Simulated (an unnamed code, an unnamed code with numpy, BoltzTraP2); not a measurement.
## SiC (Moissanite 3C): Seebeck coefficient, 600 K against p-type doping, fitted and tested on a withheld row

System: SiC (Moissanite 3C), 1 Si and 1 C in the cell, space group F-43m. Cell as run: a = 3.082, b = 3.082, c = 3.082 Å, angles 60.0, 60.0, 60.0°, 2 atoms. From the study “SiC (Moissanite 3C): band edges, effective masses and transport”.

Method: DFT LDA, scalar-relativistic, plane waves, PAW (unnamed code). Settings shared by all rows: cutoff 420 eV, Gaussian occupations. Semilocal functionals usually give gaps that are too small, and light masses that are too light along with them. The cell is held at the given size, where this functional leaves a pressure of -4.4 GPa; gaps, masses and elastic constants belong to that cell. Without spin–orbit coupling the valence top is threefold; the coupling would split off one band and change the heavy-hole masses.

Boltzmann transport in rigid bands with a constant relaxation time, without phonon drag. Mean of the diagonal.

The table, with one value held back:

```tsv
p-type doping (cm⁻³)	Seebeck coefficient, 600 K (μV/K)
1.000e17	913.1
1.000e18	714.8
3.000e18	620.2
1.000e19	?
3.000e19	422.3
1.000e20	319.9
3.000e20	229.1
1.000e21	138.4
```

**Question.** What Seebeck coefficient, 600 K should the row at p-type doping = 1.000e19 cm⁻³ hold? Fit a suitable law to the other rows.

**Law.** For a non-degenerate semiconductor the Seebeck coefficient moves by (k/e) ln 10 = 198 μV/K for each decade of carriers, a straight line in log10 n. Only rows with |S| over 200 μV/K (a picked bound, near the onset of degeneracy) and past any maximum of |S| are used. In symbols, S = c0 + c1 log10 n, with Seebeck coefficient, 600 K in μV/K.

**Fit.** Least squares on 6 rows: the means are 18.9052 for log10 n and 536.567 for the value; the sums about the means are Sxx = 8.62863 and Sxy = -1700.34. So c1 = Sxy/Sxx = -197.058 and c0 = 536.567 − c1 × 18.9052 = 4261.98.

```tsv
p-type doping (cm⁻³)	log10 n	computed	fit	computed − fit
1.000e17	17	913.1	911.99	1.11
1.000e18	18	714.8	714.94	-0.14
3.000e18	18.477	620.2	620.94	-0.74
3.000e19	19.477	422.3	423.88	-1.58
1.000e20	20	319.9	320.82	-0.92
3.000e20	20.477	229.1	226.82	2.28
```

The slope is -197 μV/K a decade, 99 % of the non-degenerate 198.

**Prediction.** At p-type doping = 1.000e19 cm⁻³, log10 n = 19, so the law predicts 517.88 μV/K. The computed value is 516.6 μV/K, 1.28 below the prediction (0.2 % of it). The row lies between fitted rows, so this is an interpolation. The miss is about equal to the rms residual of the fit, 1.31.

Wall times in the study that this comes from, which may hold more runs than are used here (unnamed code, LDA, SiC, 2 atoms, cutoff 420 eV), all on 4 threads of Arm Neoverse V1, shared host:

| run | k-mesh | dense mesh | wall time |
| --- | --- | --- | --- |
| SCF | 8×8×8 | – | 0.39 s |
| SCF | 10×10×10 | – | 0.6 s |
| SCF, dense-mesh levels and bands, from a saved state | 10×10×10 | 24×24×24 | 2.5 s |
| SCF and states at listed k-points, from a saved state | 10×10×10 | – | 1.1 s |

[Launcher and loader lines and one remark on files are left out of these logs.]

[Logs are printed without paths, hosts, clocks, repeated set-up lines and the standing remarks that a program may print on its own settings, such as how far it seeks lower states.]

[Hosts, paths, dates, database ids (printed as entryN), source tags and the programs' standing remarks are cut or masked in the printed files.]
